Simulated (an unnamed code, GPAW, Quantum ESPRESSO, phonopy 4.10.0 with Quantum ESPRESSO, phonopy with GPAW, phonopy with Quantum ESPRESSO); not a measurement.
# RbBr (Pm-3m): phonons from several programs

How far do programs and bases agree on the phonons of RbBr (Pm-3m)?

Main program and level: Quantum ESPRESSO 7.5; DFT LDA, scalar-relativistic, plane waves, PseudoDojo norm-conserving pseudopotentials (first level).

### 1. The structure

Symmetry: Pm-3m, No. 221, cubic system. Conventional cell: a = 4.126 Å, b = 4.126 Å, c = 4.126 Å, α = 90.00°, β = 90.00°, γ = 90.00°. Rb has 8 Br at 3.57 Å nearest. Br has 8 Rb at 3.57 Å nearest. Farther neighbours and most contacts between anions are not listed.

### 2. A first look

A cheap run with smearing and empty bands tells whether the crystal has a gap, which sets the smearing width and the k meshes later on.

This step: DFT LDA, scalar-relativistic, plane waves, PAW; PAW set soft_1 (unnamed code).

input.yaml

```yaml
crystal:
  lattice:
    - [4.1260773, 0.0, 0.0]
    - [0.0, 4.1260773, 0.0]
    - [0.0, 0.0, 4.1260773]
  atoms:
    - { symbol: Rb, position: [0.0, 0.0, 0.0] }
    - { symbol: Br, position: [0.5, 0.5, 0.5] }
kpoints:
  mp_grid: { grid: [4, 4, 4] }
hamiltonian:
  xc: lda
  pseudopotentials: { kind: paw, paw: { folder: soft_1 }, xc_functional: pbe }
scf:
  occupations: { method: gaussian, width: 0.1 }
output:
  forces: true
  stress: true
  eigenvalues: true
```

On the command line:

```sh
$ dft run input.yaml --threads 4 --pin off --max-ram 9216MiB --backend cpu --events-out ev --progress --plain --runs-dir out
```

Numbers of over 12 decimals in the logs are rounded to 6 here.

The program printed:

```text
Engine: dft, aarch64-unknown-linux-gnu
Pseudopotentials: kind: paw
Pseudopotential: Rb, paw, valence charge 9, recommended cutoff 420 eV (normal), soft_1/Rb.paw
Pseudopotential: Br, paw, valence charge 7, recommended cutoff 420 eV (normal), soft_1/Br.paw
Functional definition: SPW92
  exchange = slater_x
  correlation = pw_c
Crystal: 2 atoms, lattice volume = 70.244 Å³
Basis set: ecut = 420 eV, 1357 PW (Γ)
Bands: 12, of which v1, the nominal top of the filled ones, is band 8 counted from 1 (7 counted from 0)
Symmetry: 48 space group operations
Space group: Pm-3m (ITA 221), of the structure as read, at distance tolerance 4.1e-5 Å
k-points: 10 of 64
Non-local potential: Rb, projectors of the file, l = 0: 3, l = 1: 2, l = 2: 2
Non-local potential: Br, projectors of the file, l = 0: 2, l = 1: 2, l = 2: 2
PAW form: soft (Blöchl's): semilocal exchange-correlation on the pseudo side does not see the compensation charge
[...]
E_ewald      = -819.941851
  E_core_change = 0.477770  (= ΣΔE_core)
  E_smearing   = -0.000000  (= −TS)
  E_closure    = 0.000000  (closes the sum)
  Σ components = -5868.095340   (vs F -5868.095340, Δ=0.00e0)
--- Forces (eV/Å), atoms counted from 1 ---
  atom   1  Rb    -0.00000000     0.00000000     0.00000000
  atom   2  Br     0.00000000    -0.00000000     0.00000000
  max |Σ_I F_I| component: 8.55e-31 eV/Å
--- Stress (GPa, compression-positive) ---
       -1.948570       0.000000       0.000000
        0.000000      -1.948570       0.000000
        0.000000       0.000000      -1.948570
  P = ⅓ Tr σ = -1.9486 GPa (-19.486 kbar)
--- Band table (eV; the first three rows and the last of 10) ---
  k-point 0: bands = [... 4 lower, -6.5254, 2.3222, 2.3222, 2.3222, 6.1512, 7.7933, 7.7933, 12.2977]
  k-point 1: bands = [... 4 lower, -6.5002, 1.3632, 2.2836, 2.2836, 7.4806, 8.2538, 9.0115, 12.0618]
  k-point 2: bands = [... 4 lower, -6.4746, 0.6793, 2.2422, 2.2422, 9.0942, 9.2491, 9.8165, 10.9552]
  k-point 9: bands = [... 4 lower, -6.7642, 1.0962, 1.0962, 1.0962, 10.4231, 10.4231, 10.4231, 11.6524]
[key lines of the parts left out:]
SCF converged after 7 iterations
Free energy (F): -5868.095340 eV
Fermi energy:    4.317123 eV
```

Wall time 0.38 s (4 threads of Arm Neoverse V1, shared host); peak memory 0.28 GiB.

Worked out from the results:

* pressure: -1.949 GPa
* gap on the k-mesh: 3.671 eV
* volume per atom: 35.12 Å³

A gap of 3.7 eV opens on this mesh, so the crystal is taken as an insulator; the start stands at -1.9 GPa.

### 3. The level's own cell, Quantum ESPRESSO LDA

A level has its own equilibrium cell, which is sought here; levels that aren't relaxed below take the first one's cell. Plane waves with PseudoDojo NC potentials: the basis doesn't move with the atoms and converges with the cutoff.

This step: DFT LDA, scalar-relativistic, plane waves, PseudoDojo norm-conserving pseudopotentials (Quantum ESPRESSO 7.5).

relax.py

```python
import os
import numpy as np
from ase.io import read, write
from ase.calculators.espresso import Espresso, EspressoProfile
from ase.constraints import FixSymmetry
from ase.optimize import BFGS
from ase.filters import FrechetCellFilter

def calculator(label):
    return Espresso(profile=EspressoProfile(command='mpirun -n 4 pw.x -nk 4', pseudo_dir=os.path.abspath('pseudo')), directory=label,
                    pseudopotentials={'Rb': 'Rb.upf', 'Br': 'Br.upf'}, kpts=(6, 6, 6),
                    input_data=dict(ecutwfc=46.0, ecutrho=184.0, occupations='smearing', smearing='gaussian', degauss=0.002, conv_thr=1e-10,
                                    mixing_beta=0.7, electron_maxstep=200, tprnfor=True, tstress=True))

atoms = read('POSCAR')
atoms.set_constraint(FixSymmetry(atoms, symprec=1e-3))
atoms.calc = calculator('relax')
opt = BFGS(FrechetCellFilter(atoms), trajectory='relax.traj')
if not opt.run(fmax=0.002, steps=80):
    raise RuntimeError('relaxation not converged')
print('cell', atoms.cell.cellpar().round(4), 'volume per atom', round(atoms.get_volume() / len(atoms), 4))
```

POSCAR

```
Rb Br
 1.0000000000000000
     4.1260773000000004    0.0000000000000000    0.0000000000000000
     0.0000000000000000    4.1260773000000004    0.0000000000000000
     0.0000000000000000    0.0000000000000000    4.1260773000000004
 Rb  Br 
   1   1
Direct
  0.0000000000000000  0.0000000000000000  0.0000000000000000
  0.5000000000000000  0.5000000000000000  0.5000000000000000
```

On the command line:

```sh
$ python relax.py
```

The program printed:

```text
[clock times left out]
Step          Energy          fmax
BFGS:    0    -1170.587843        0.436634
BFGS:    1    -1170.595684        0.408033
BFGS:    2    -1170.639272        0.111934
BFGS:    3    -1170.642065        0.019247
BFGS:    4    -1170.642121        0.000659
cell [ 3.9665  3.9665  3.9665 90.     90.     90.    ] volume per atom 31.2031
```

Relaxation path:

```csv
step,energy less that of the first step (eV),volume (Å³)
1,0.0000,70.24
2,-0.0078,69.59
3,-0.0514,60.89
4,-0.0542,62.67
5,-0.0543,62.41
```

```csv
"conventional cell, symmetrised",before,after,change
a (Å),4.126,3.967,-3.9 %
b (Å),4.126,3.967,-3.9 %
c (Å),4.126,3.967,-3.9 %
volume (Å³/atom),35.12,31.20,-11.2 %
```

The relaxed structure:

```xyz
2
Lattice="3.9665 0.0000 0.0000 0.0000 3.9665 0.0000 0.0000 0.0000 3.9665" Properties=species:S:1:pos:R:3 pbc="T T T"
Rb    0.0000    0.0000    0.0000
Br    1.9833    1.9833    1.9833
```

Numbers from this step:

* volume per atom: 31.20 Å³

The cutoff is raised for this step, since the stress converges more slowly than the forces and a low one would shrink the cell.

### 4. Displaced cells, Quantum ESPRESSO LDA (own cell)

Moving one atom of a 2×2×2 supercell by 0.01 Å and reading all forces gives a row of force constants; symmetry keeps the number of cells small.

forces.py

```python
import os
import numpy as np
from ase.io import read, write
from ase.calculators.espresso import Espresso, EspressoProfile
from glob import glob

def calculator(label):
    return Espresso(profile=EspressoProfile(command='mpirun -n 4 pw.x -nk 4', pseudo_dir=os.path.abspath('pseudo')), directory=label,
                    pseudopotentials={'Rb': 'Rb.upf', 'Br': 'Br.upf'}, kpts=(3, 3, 3),
                    input_data=dict(ecutwfc=36.0, ecutrho=144.0, occupations='smearing', smearing='gaussian', degauss=0.002, conv_thr=1e-10,
                                    mixing_beta=0.7, electron_maxstep=200, tprnfor=True, tstress=False))

forces = []
for name in sorted(glob('POSCAR-*')):
    atoms = read(name, format='vasp')
    atoms.calc = calculator(name.replace('POSCAR', 'disp'))
    forces.append(atoms.get_forces())
    print(name, 'energy', round(atoms.get_potential_energy(), 6), 'eV  largest force', round(float(abs(forces[-1]).max()), 5), 'eV/A', flush=True)
np.save('forces.npy', np.array(forces))
```

POSCAR

```
Rb Br
 1.0000000000000000
     3.9665164000000002    0.0000000000000000    0.0000000000000000
     0.0000000000000000    3.9665164000000002    0.0000000000000000
     0.0000000000000000    0.0000000000000000    3.9665164000000002
 Rb  Br 
   1   1
Direct
  0.0000000000000000  0.0000000000000000  0.0000000000000000
  0.5000000000000000  0.5000000000000000  0.5000000000000000
```

displace.py

```python
import phonopy
from phonopy.interface.calculator import read_crystal_structure, write_supercells_with_displacements

cell, info = read_crystal_structure('POSCAR', interface_mode='vasp')
ph = phonopy.Phonopy(cell, supercell_matrix=[2, 2, 2], primitive_matrix='P')
ph.generate_displacements(distance=0.01)
write_supercells_with_displacements('vasp', ph.supercell, ph.supercells_with_displacements)
ph.save('phonopy_disp.yaml')
print(len(ph.supercells_with_displacements), 'displaced supercells of', len(ph.supercell), 'atoms')
```

On the command line:

```sh
$ python displace.py
$ python forces.py
```

The program printed:

```text
POSCAR-001 energy -9364.768765 eV  largest force 0.01731 eV/A
POSCAR-002 energy -9364.768756 eV  largest force 0.01908 eV/A
```

The largest force components lie between 0.017 and 0.019 eV/Å.

### 5. From forces to phonons, Quantum ESPRESSO LDA (own cell)

Forces over shifts give the constants, symmetry fills in the rest, and the drift of the forces is removed so that the acoustic modes vanish at Γ. Only wavevectors that fit the supercell are exact.

phonons.py

```python
import numpy as np
import phonopy

ph = phonopy.load('phonopy_disp.yaml', produce_fc=False, is_nac=False)
f = np.load('forces.npy')
ph.forces = f - f.mean(axis=1, keepdims=True)
ph.produce_force_constants()
ph.symmetrize_force_constants()
ph.run_mesh([2, 2, 2], is_gamma_center=True)
for q, w, x in zip(ph.mesh.qpoints, ph.mesh.weights, ph.mesh.frequencies):
    print('q', np.round(q, 4), 'weight', w, 'THz', np.round(x, 3))
ph.run_mesh([15, 15, 15], is_gamma_center=True)
ph.run_thermal_properties(temperatures=[100, 300], cutoff_frequency=0.05)
for t, F, S, C in zip(*ph.thermal_properties.thermal_properties):
    print(f'T {t:.0f} K  F {F:.3f} kJ/mol  S {S:.3f} J/K/mol  Cv {C:.3f} J/K/mol')
```

On the command line:

```sh
$ python phonons.py
```

The program printed:

```text
q [0. 0. 0.] weight 1 THz [-0.     0.     0.     2.656  2.656  2.656]
q [-0.5  0.   0. ] weight 3 THz [1.728 1.728 1.945 1.945 3.116 3.125]
q [-0.5 -0.5  0. ] weight 3 THz [1.608 1.761 1.937 1.937 3.143 3.143]
q [-0.5 -0.5 -0.5] weight 1 THz [2.39  2.39  2.39  2.752 2.752 2.752]
T 100 K  F 0.445 kJ/mol  S 50.465 J/K/mol  Cv 45.083 J/K/mol
T 300 K  F -15.783 kJ/mol  S 103.061 J/K/mol  Cv 49.311 J/K/mol
```

Worked out from the results:

```
share of modes beyond 3i cm⁻¹ on the dense interpolated mesh       : 0
mean frequency                                                     : 75 cm⁻¹
Debye temperature (second moment)                                  : 144 K
logarithmic mean frequency                                         : 72.2 cm⁻¹
lowest frequency on the path                                       : 0 cm⁻¹
highest optical zone-centre mode (no LO-TO term)                   : 88.58 cm⁻¹
lowest optical zone-centre mode                                    : 88.58 cm⁻¹
lowest mode on the q mesh (acoustic ones at the zone centre apart) : 53.63 cm⁻¹
zero-point energy per atom                                         : 13.95 meV
heat capacity at 300 K                                             : 24.66 J/(mol atoms K)
vibrational entropy at 300 K                                       : 51.55 J/(mol atoms K)
```

No LO-TO term; unit eigenvectors of the mass-weighted matrix. Modes at Γ, with each element's share of the kinetic energy:

```csv
mode,frequency (cm⁻¹),symmetry,Rb %,Br %
1,0.0,T1u,52,48
2,0.0,T1u,52,48
3,0.0,T1u,52,48
4,88.6,T1u,48,52
5,88.6,T1u,48,52
6,88.6,T1u,48,52
```

Displacements in mode 6 (88.6 cm⁻¹), the largest set to 1:
```
Rb1 -0.93  0.00  0.00
Br2  1.00  0.00  0.00
```

Frequencies (cm⁻¹) at each irreducible wavevector; negative means imaginary. Frequencies by wavevector:

```csv
q (fractions),star,mode 1,mode 2,mode 3,mode 4,mode 5,mode 6
0 0 0,1,0,0,0,88.58,88.58,88.58
-0.5 0 0,3,57.65,57.65,64.86,64.86,103.9,104.2
-0.5 -0.5 0,3,53.63,58.75,64.6,64.6,104.8,104.8
-0.5 -0.5 -0.5,1,79.72,79.72,79.72,91.8,91.8,91.8
```

Phonopy, no LO-TO term. The phonon branches at the labelled points (cm⁻¹):

```csv
point,branch 1,branch 2,branch 3,branch 4,branch 5,branch 6
Γ,0,0,0,89,89,89
halfway,32,32,68,81,81,101
X,58,58,65,65,104,104
halfway,56,62,64,70,101,103
M,54,59,65,65,105,105
halfway,41,54,75,78,84,101
Γ,0,0,0,89,89,89
halfway,58,58,70,84,93,93
R,80,80,80,92,92,92
halfway,62,66,70,78,97,100
X,58,58,65,65,104,104
jump to R,80,80,80,92,92,92
halfway,68,70,70,77,100,100
M,54,59,65,65,105,105
```

The phonon branches as a text plot (rows in cm⁻¹):

```
    104 |    ****************                          ***    ***
    100 |   *  *   ***   **  *                    *****     **
     96 |  *               *  *           ****  *****      *
     91 |**   *                *** **************         *
     87 |***                *********            **        *
     82 |   *                 *      *  *          *        *
     78 |    *              **        **    ******  *     ** *
     73 |     *           **           *   ***  **** **     *
     69 |   *     ****   * ***          ****      ****       **
     64 |      ************           *  *         *******     **
     60 |        ** ****** **           *           *****     ***
     56 |      **********     *                        ***     **
     51 |                ***         * *
     47 |  *  *             ** *
     42 |                     *       *
     38 |    *
     33 |   *                * *    **
     29 |                     * *
     24 | *                    *    *
     20 |  *                    *  *
     16 |                       **
     11 |**                      * *
      7 |*                       *
      2 |                         *
         Γ      X      M          Γ            R        X|R     M
```

Phonopy on the run's constants, 15x15x15 mesh, Gaussian sigma 2.0 cm-1. Table of phonon density of states by wavenumber; read off at these points; values in 1/cm⁻¹/cell:

```csv
wavenumber (cm⁻¹),Br,Rb
-5.0,1.2e-6,1.2e-6
0.0,8.8e-5,9.0e-5
5.0,6.5e-5,6.9e-5
10.0,4.6e-4,4.9e-4
15.0,5.5e-4,6.1e-4
20.0,0.00181,0.00198
25.0,0.00332,0.00372
30.0,0.00387,0.00452
35.0,0.00569,0.00691
40.0,0.00942,0.0118
45.0,0.0128,0.0180
50.0,0.0173,0.0306
55.0,0.0202,0.0607
60.0,0.0340,0.0614
65.0,0.0738,0.0775
66.0,0.0780,0.0801
66.8,0.0780,0.0803
70.0,0.0647,0.0697
75.0,0.0469,0.0512
80.0,0.0421,0.0308
85.0,0.0457,0.0266
90.0,0.0305,0.0165
95.0,0.0548,0.0382
100.0,0.0821,0.0580
101.1,0.0875,0.0592
101.9,0.0882,0.0576
105.0,0.0512,0.0321
110.0,9.7e-4,7.2e-4
115.0,0,0
```

Harmonic thermodynamic functions per atom, summed by phonopy over a mesh off the zone centre; melting is ignored. Thermodynamic functions:

```csv
T (K),F_vib (meV/atom),S (J/mol-atom/K),C_V (J/mol-atom/K)
0,13.95,0,0
50,12,11.21,17.08
100,2.3,25.24,22.55
200,-33.22,41.61,24.31
300,-81.83,51.55,24.66
400,-139.1,58.66,24.78
500,-202.9,64.2,24.84
600,-271.8,68.73,24.87
700,-345.1,72.56,24.89
800,-422.1,75.89,24.9
900,-502.3,78.82,24.91
1000,-585.4,81.45,24.92
```

The lowest mode on the 2×2×2 mesh, acoustic ones at Γ apart, lies at 54 cm⁻¹.

### 6. Relaxing the cell, GPAW LDA

A level has its own equilibrium cell, which is sought here; levels that aren't relaxed below take the first one's cell. Plane waves don't move with the atoms and converge with the cutoff; the PAW setups add fixed atomic parts.

This step: DFT LDA, scalar-relativistic, plane waves, GPAW PAW setups (GPAW 26.7.0).

relax.py

```python
import os
import numpy as np
from ase.io import read, write
from gpaw import GPAW, PW, FermiDirac
from ase.constraints import FixSymmetry
from ase.optimize import BFGS
from ase.filters import FrechetCellFilter

def calculator(label):
    return GPAW(mode=PW(650), xc='LDA', kpts={'size': (6, 6, 6), 'gamma': True}, occupations=FermiDirac(0.01),
                convergence={'forces': 1e-4, 'density': 1e-7}, maxiter=200, txt=label + '.txt')

atoms = read('POSCAR')
atoms.set_constraint(FixSymmetry(atoms, symprec=1e-3))
atoms.calc = calculator('relax')
opt = BFGS(FrechetCellFilter(atoms), trajectory='relax.traj')
if not opt.run(fmax=0.002, steps=80):
    raise RuntimeError('relaxation not converged')
print('cell', atoms.cell.cellpar().round(4), 'volume per atom', round(atoms.get_volume() / len(atoms), 4))
```

POSCAR is that of step 4.

On the command line:

```sh
$ mpirun -n 4 gpaw python relax.py
```

The program printed:

```text
[clock times left out]
Step          Energy          fmax
BFGS:    0       -6.699089        0.011093
BFGS:    1       -6.699098        0.010028
BFGS:    2       -6.699159        0.000042
cell [ 3.9698  3.9698  3.9698 90.     90.     90.    ] volume per atom 31.2804
cell [ 3.9698  3.9698  3.9698 90.     90.     90.    ] volume per atom 31.2804
cell [ 3.9698  3.9698  3.9698 90.     90.     90.    ] volume per atom 31.2804
cell [ 3.9698  3.9698  3.9698 90.     90.     90.    ] volume per atom 31.2804
```

Little changed from the start: no atom moved by 0.005 Å and no cell edge by 0.1 %.

Numbers from this step:

- volume per atom: 31.28 Å³

Its volume is 0.2 % above that of the first level. The cutoff is raised for this step, since the stress converges more slowly than the forces and a low one would shrink the cell.

### 7. Forces on displaced supercells, GPAW LDA (own cell)

forces.py

```python
import os
import numpy as np
from ase.io import read, write
from gpaw import GPAW, PW, FermiDirac
from glob import glob
from ase.parallel import parprint, world

def calculator(label):
    return GPAW(mode=PW(500), xc='LDA', kpts={'size': (3, 3, 3), 'gamma': True}, occupations=FermiDirac(0.01),
                convergence={'forces': 1e-4, 'density': 1e-7}, maxiter=200, txt=label + '.txt')

forces = []
for name in sorted(glob('POSCAR-*')):
    atoms = read(name, format='vasp')
    atoms.calc = calculator(name.replace('POSCAR', 'disp'))
    forces.append(atoms.get_forces())
    parprint(name, 'energy', round(atoms.get_potential_energy(), 6), 'eV  largest force', round(float(abs(forces[-1]).max()), 5), 'eV/A', flush=True)
if world.rank == 0:
    np.save('forces.npy', np.array(forces))
```

POSCAR

```
Rb Br
 1.0000000000000000
     3.9697903000000010    0.0000000000000000    0.0000000000000000
     0.0000000000000000    3.9697903000000010    0.0000000000000000
     0.0000000000000000    0.0000000000000000    3.9697903000000010
 Rb  Br 
   1   1
Direct
  0.0000000000000000  0.0000000000000000  0.0000000000000000
  0.5000000000000000  0.5000000000000000  0.5000000000000000
```

displace.py is that of step 4.

On the command line:

```sh
$ python displace.py
$ mpirun -n 4 gpaw python forces.py
```

The program printed:

```text
POSCAR-001 energy -53.562638 eV  largest force 0.01746 eV/A
POSCAR-002 energy -53.562629 eV  largest force 0.01926 eV/A
```

Worked out from the results:

- net force left over, by displaced cell: 0, 0 eV/Å

The largest force components lie between 0.017 and 0.019 eV/Å.

(Continued in part 2 of 2.)

[Host names and launcher messages were left out of these logs when they were recorded.]

[Logs are printed without paths, hosts, clocks, repeated set-up lines and the standing remarks that a program may print on its own settings, such as how far it seeks lower states.]

[Hosts, paths, dates, database ids (printed as entryN), source tags and the programs' standing remarks are cut or masked in the printed files.]
